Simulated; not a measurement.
# The self-interstitial N_i (6-fold void) in GaN (P6_3mc) at charge −1, part 2 of 2

Aim: the structure, spin and electronic states of N_i (6-fold void) in GaN (P6_3mc) with charge −1. The model is a cell of 72 host atoms with 1 N put in.

Plane-wave PAW DFT, r2SCAN; relaxation and single points of a defect supercell at fixed charge in a uniform background.

So far. Step 2 (Relaxation, r2SCAN): Among the atoms that came to bonding distance: N68–N73 1.47 Å (from 1.87).

### 3. Single point

Level of this step: plane-wave PAW DFT, r2SCAN; single point of a charged defect supercell on the structure relaxed with r2SCAN; PAW set soft_1.

The relaxed structure is kept and the sampling changed to a 2×2×2 shifted mesh. This run also reports how far each state near the gap is spread.

The sampling is now a 2×2×2 shifted mesh.

qm1.point/input.yaml reads:

```yaml
crystal:
  checkpoint: "../qm1.relax.run"
  host: checkpoint
total_charge: -1
basis:
  ecutwfc: 500
  xc_grid: 2
hamiltonian:
  xc: r2scan
  pseudopotentials: { kind: paw, paw: { folder: soft_1 } }
kpoints:
  mp_grid: { grid: [2, 2, 2], shift: [0.5, 0.5, 0.5] }
scf:
  occupations: { method: fermi_dirac, width: 0.01 }
  max_iter: 60
output:
  forces: true
  eigenvalues: true
  charged_corrections:
    epsilon: [5.83, 5.83, 6.02]
    static_epsilon: [10.1, 10.1, 11.19]
    defect_position: [0.72109, 0.775513, 0.34375]
  eigenstates: { localisation: true }
  populations: true
  band_densities: [{ bands: [v1, v1] }, { bands: [c1, c1] }]
  write_density: true
  write_potential: true
  volumetric_format: npy
checkpoint:
  read: "../qm1.relax.run"
  write: "../qm1.point.run"
  compress: false
  write_wavefunctions: false
  write_every: 100000
```

The run is started by

```console
> dft run input.yaml --threads 6 --pin off --max-ram 37683MiB --backend cuda --events-out ev --progress --plain --runs-dir out
```

Numbers of over 12 decimals in the logs are rounded to 6 here.

The log of the run:

```text
[...]
crystal.checkpoint: the structure is that of <dir>, a `relax` run, at its step 12: its result, under r2scan at a charge of -1 e; 73 atoms read, 0 with a starting moment; crystal.structure_sha256 for this input is
[...]
GPU FFT provider: cuFFT
GPU libraries: cuBLAS 13.8.2, cuFFT 12.4.0, cuSOLVER 12.3.4
Crystal: 73 atoms, lattice volume = 818.845 Å³
Basis set: ecut = 500 eV, 20899 PW (Γ), exchange–correlation on 144×144×160 points (8 copies of the dense FFT grid, shifted against one another)
Bands: 400, of which v1, the nominal top of the filled ones, is band 327 counted from 1 (326 counted from 0)
Symmetry: 1 space group operations
[...]
k-points: 4 of 8 (time reversal used)
[...]
Stability of the state it starts from, as read at its close in the unpolarized treatment: not read negative (Ritz values of 1 − χ₀K, real part plus size of imaginary part, from 1.0 to 1.3, by its mixing steps under no symmetry)
[...]
GPU buffer pool allocated for 414720 grid points (all kernels)
[...]
SCF iter   7: F=-150718.589819 eV  HF=-150718.589819 eV  |F-HF|=8.67e-9  |Δ(HF+E_count)|=   3.46e-8  Δρ=3.17e-6  dr2=6.48e-8  dr2_τ=7.98e-9  ethr=1.53e-11  ⟨swp⟩=6.0  Hψ=9763  notcnv=0
SCF 1 converged in 7 iterations: F = -150718.589819 eV  dr2 = 6.48e-8
[...]
SCF converged after 7 iterations
Free energy (F): -150718.589819 eV
[...]
Internal energy: -150718.589819 eV  (E = F + TS)
E sigma→0 (E₀):  -150718.589819 eV
Fermi energy:    12.052398 eV
[...]
--- Forces (eV/Å), atoms counted from 1 ---
  atom   1  Ga    -0.00344611     0.01107131     0.00177882
  atom   2  Ga     0.00965362     0.01118027     0.00052550
  [... 30 atoms left out ...]
  atom  33  Ga    -0.02461931     0.00015458     0.00502622
  [... 1 atom left out ...]
  atom  35  N      0.00361959    -0.00604607    -0.00968755
  [... 5 atoms left out ...]
  atom  41  Ga    -0.03867227    -0.03767539     0.03421612
  [... 1 atom left out ...]
  atom  43  N      0.01164966     0.00026699    -0.00505199
  [... 16 atoms left out ...]
  atom  60  N      0.01442997     0.01801342    -0.00647735
  [... 4 atoms left out ...]
  atom  65  Ga     0.03453150    -0.02230294    -0.00263193
  atom  66  Ga    -0.00276286    -0.01130804     0.03243250
  atom  67  N      0.03311124    -0.00993608     0.00180452
  atom  68  N      0.08397579     0.02731963     0.19098858
  [... 4 atoms left out ...]
  atom  73  N     -0.13844706     0.03333529    -0.17361286
  max |Σ_I F_I| component: 2.91e-3 eV/Å
[...]
F Makov-Payne    = n/a  (the rows are of the electrons' constant alone; dft place-levels tells what screens the charge)
[...]
--- Band table (eV) ---
[...]
[... further k-points left out ...]
--- Löwdin populations: 73 sites ---
  site symbol       q [e]
     0     Ga     12.1481
     1     Ga     12.1591
  [... 30 atoms left out ...]
    32     Ga     12.1393
  [... 1 atom left out ...]
    34      N      5.8228
  [... 5 atoms left out ...]
    40     Ga     12.1246
  [... 1 atom left out ...]
    42      N      5.8418
  [... 16 atoms left out ...]
    59      N      5.8315
  [... 4 atoms left out ...]
    64     Ga     12.1450
    65     Ga     12.1444
    66      N      5.8396
    67      N      5.6259
  [... 4 atoms left out ...]
    72      N      5.6100
  spilling = 0.001838 (of n_electrons = 654.000000)
--- Band densities, each state counted as filled ---
  window                                       electrons  max residual (eV)  cut levels
  bands: [v1, v1]                               2.000000             2.7e-9           0
  bands: [c1, c1]                               2.000000             2.6e-5           0
```

Elapsed: 10 s, on 1 × NVIDIA H100 80GB HBM3 with 6 threads of AMD EPYC 7R13 (Zen 3), shared host; peak memory 2.3 GiB.

Reading the cycles: dr2 is the Hartree energy of the density residual (eV), the measure of convergence; HF is the Harris–Foulkes estimate of the energy, which meets the free energy F at convergence.

Under r2SCAN at a 2×2×2 shifted mesh the largest force component on this structure is 0.19 eV/Å, so it isn't at rest in these settings.

From eigenstates.tsv, first k-point; energies on the run's zero. The participation number counts the atoms that a state is spread over, of 73; bands count from 0.

```tsv
spin	band	energy (eV)	occupation	participation	largest share on	share
both	321	8.947	2.00	44.6	N72	0.04
both	322	9.012	2.00	37.9	N55	0.06
both	323	9.190	2.00	44.4	N72	0.06
both	324	9.223	2.00	46.5	N72	0.04
both	325	10.862	2.00	4.8	N73	0.40
both	326	11.287	2.00	3.6	N68	0.49
both	327	13.427	0.00	68.8	N12	0.02
both	328	14.166	0.00	61.3	N20	0.03
both	329	14.217	0.00	61.0	N72	0.03
both	330	14.464	0.00	66.4	Ga65	0.03
both	331	14.521	0.00	63.8	Ga26	0.02
```

Under r2SCAN at the first k-point of a 2×2×2 shifted mesh, the highest filled state is spread over 4 of 73 atoms, and the lowest empty one, 2.14 eV above it, is spread over 69 of 73 atoms.

Valence electrons by atom (Löwdin), nearest atoms first, with the excess over far atoms of the same element, which can also hold differences between inequivalent host sites (the log counts sites from 0):

```tsv
atom	distance from the centre (Å)	electrons	excess
N73	1.01	5.610	-0.218
Ga66	1.62	12.144	-0.012
Ga41	1.90	12.125	-0.032
Ga65	1.92	12.145	-0.011
N67	2.03	5.840	0.011
N43	2.04	5.842	0.014
N68	2.46	5.626	-0.202
Ga33	2.92	12.139	-0.017
```

Smooth density of the highest filled band in the ac plane at fractional y = 0.776, through the centre, with atoms of Ga and N within 0.45 Å of it.

Values in Å⁻³, 13 rows by 16 columns, each cell a mean:
```
0.00 0.00 0.00 0.00 0.00 0.00 0.00 0.00 0.01 0.03 0.00 0.00 0.00 0.02 0.02 0.00
0.00 0.00 0.00 0.00 0.00 0.00 0.00 0.00 0.01 0.00 0.00 0.00 0.00 0.00 0.00 0.00
0.00 0.00 0.00 0.00 0.00 0.00 0.00 0.00 0.00 0.00 0.00 0.00 0.00 0.00 0.00 0.00
0.00 0.00 0.00 0.00 0.00 0.00 0.00 0.00 0.00 0.00 0.00 0.00 0.00 0.00 0.00 0.00
0.00 0.00 0.00 0.00 0.00 0.00 0.00 0.00 0.00 0.00 0.00 0.00 0.00 0.00 0.00 0.00
0.00 0.00 0.00 0.00 0.00 0.00 0.00 0.00 0.01 0.00 0.00 0.00 0.00 0.00 0.00 0.00
0.00 0.00 0.00 0.00 0.00 0.00 0.00 0.01 0.03 0.01 0.00 0.00 0.00 0.00 0.02 0.01
0.00 0.00 0.00 0.00 0.00 0.00 0.00 0.00 0.04 0.05 0.00 0.00 0.00 0.02 0.05 0.01
0.00 0.00 0.00 0.00 0.00 0.00 0.00 0.00 0.00 0.01 0.03 0.01 0.01 0.01 0.01 0.00
0.00 0.00 0.00 0.00 0.00 0.00 0.00 0.00 0.02 0.02 0.10 0.08 0.07 0.05 0.01 0.00
0.00 0.00 0.00 0.00 0.00 0.00 0.00 0.00 0.00 0.01 0.01 0.01 0.01 0.01 0.01 0.00
0.00 0.00 0.00 0.00 0.00 0.00 0.00 0.00 0.00 0.00 0.00 0.00 0.00 0.00 0.00 0.00
0.00 0.00 0.00 0.00 0.00 0.00 0.00 0.00 0.00 0.00 0.00 0.00 0.00 0.00 0.00 0.00
```
Columns run along a (9.5 Å), rows up along c (10.4 Å). Atoms in or near the plane, at fractional coordinates: Ga at (0.22, 0.25), N at (0.22, 0.44), Ga at (0.22, 0.76), N at (0.22, 0.94), Ga at (0.54, 0.26), N at (0.54, 0.45), Ga at (0.56, 0.74), N at (0.55, 0.93), Ga at (0.89, 0.26), N at (0.89, 0.45), Ga at (0.89, 0.74), N at (0.89, 0.93).

Smooth density of the lowest empty band in the ac plane at fractional y = 0.776, through the centre, with atoms of Ga and N within 0.45 Å of it.

Ten even steps from '0' (-0.98 × 1e-2 Å⁻³) to '9' (3.20 × 1e-2 Å⁻³), each cell a mean:
```
232238952232236642222236642
222248962222249952222248963
222224432222235532222235542
222222222222222222232222222
222332233222222223323332222
222231022222231023222331022
222222222222222122222222122
222223322222223322222223322
222222222222222222222222222
222222222222222222222222222
222222222222222222222222222
222222322222223322233223332
222236742222247632222225763
222248952222246532222224653
222224532222223322222222332
332222222222222222222222222
333332223223332222222222223
222231022222321122233222123
222222222222222222222222222
222222322222222222222222222
222222222222222222222222222
222222222222222222222222222
333222222333322222222222222
333223322333222222222222222
```
Columns run along a (9.5 Å), rows up along c (10.4 Å). Atoms in or near the plane, at fractional coordinates: Ga at (0.22, 0.25), N at (0.22, 0.44), Ga at (0.22, 0.76), N at (0.22, 0.94), Ga at (0.54, 0.26), N at (0.54, 0.45), Ga at (0.56, 0.74), N at (0.55, 0.93), Ga at (0.89, 0.26), N at (0.89, 0.45), Ga at (0.89, 0.74), N at (0.89, 0.93).

Electrostatic potential energy in the ac plane at fractional y = 0.776, through the centre, with atoms of Ga and N within 0.45 Å of it. With pseudopotentials it is smooth inside the atoms' cores, unlike the true potential.

Ten even steps from '0' (-32 eV) to '9' (42 eV), each cell a mean:
```
444530015544541025544541025
555530015555530014555530014
555553245555542135555542135
565554445566554455555554455
555547754555545654555546654
555469984555459984555469974
555458864555459974555459974
555544445555545544555545544
555555555555555555666555555
555555555555555566666665555
544555555545556665555566655
444554455444543355544554345
544530025544520025444540004
555530015555520035544541014
555552245555553355555554345
555554445555544445555554445
555546754555458754544546874
455469984555479974422458995
555458974555458754544546874
555544445555544445666554445
555555555555555556666655555
555555555555556666655666655
545556655544556665555566655
444554455444555555544555555
```
Columns run along a (9.5 Å; values clipped at the 3rd and 97th percentile), rows up along c (10.4 Å). Atoms in or near the plane, at fractional coordinates: Ga at (0.22, 0.25), N at (0.22, 0.44), Ga at (0.22, 0.76), N at (0.22, 0.94), Ga at (0.54, 0.26), N at (0.54, 0.45), Ga at (0.56, 0.74), N at (0.55, 0.93), Ga at (0.89, 0.26), N at (0.89, 0.45), Ga at (0.89, 0.74), N at (0.89, 0.93).

### 4. What came out

```yaml
charge: −1
total_moment: none, the run has no spin polarisation
energy_gained_in_the_first_finished_relaxation_of_this_state_as_set_up: 7.67 eV, from the start as set up
largest_displacement_from_the_places_given_at_the_start: 1.00 Å
neighbours_of_n73: N 1.47, Ga 1.82, Ga 1.84, Ga 2.24, Ga 2.45, N 2.65, N 2.69 Å
correction_by_place_levels_image_charge_and_alignment_r2scan: 0.10 eV
highest_filled_state_at_the_first_k_point: spread over 4 of 73 atoms
lowest_empty_state_at_the_first_k_point: 2.14 eV above it, spread over 69 of 73 atoms
```

In words: At charge −1 the cell relaxes by 7.67 eV from its start (a figure that depends in part on that start) in its first finished relaxation; after the last one (r2SCAN) atoms stand up to 1.00 Å from the places given at the start; at the first k-point the highest filled state is spread over 4 of 73 atoms and the lowest empty one lies 2.14 eV above it. place-levels (r2SCAN) holds charge −1 at 0 μB (lowest) and 2 μB (2.45 eV over the lowest), and puts (0/−1) at 2.10 eV and (−1/−2) at 4.86 eV (no change of the lowest state) above the valence top, with a gap of 2.35 eV. The energy fell by 7.666 eV from the randomly displaced start; against the sites as typed, N73 ends farthest off, by 1.00 Å, once the mean shift is taken out. N73 ends 1.01 Å from where it was put, so the defect's name tells the start alone. Against a neutral run at the same places, place-levels reads the difference in charge as narrow (0.49 Å where it is widest against the cell, wide from 1.43 Å); the carrier so read can be that of either run. What this leaves open: r2SCAN makes the gap too small and tends to spread out bound carriers; force components of up to 0.19 eV/Å remain in a run at the final settings.

[Logs are printed without paths, hosts, clocks, repeated set-up lines and the standing remarks that a program may print on its own settings, such as how far it seeks lower states.]

[Hosts, paths, dates, database ids (printed as entryN), source tags and the programs' standing remarks are cut or masked in the printed files.]

[A defect's name tells the site on which it was built; relaxed atoms can leave that site.]

[For some hosts the program warned that the k-mesh of the response run may be too coarse for force constants and the static dielectric constant; such warnings are not shown here.]
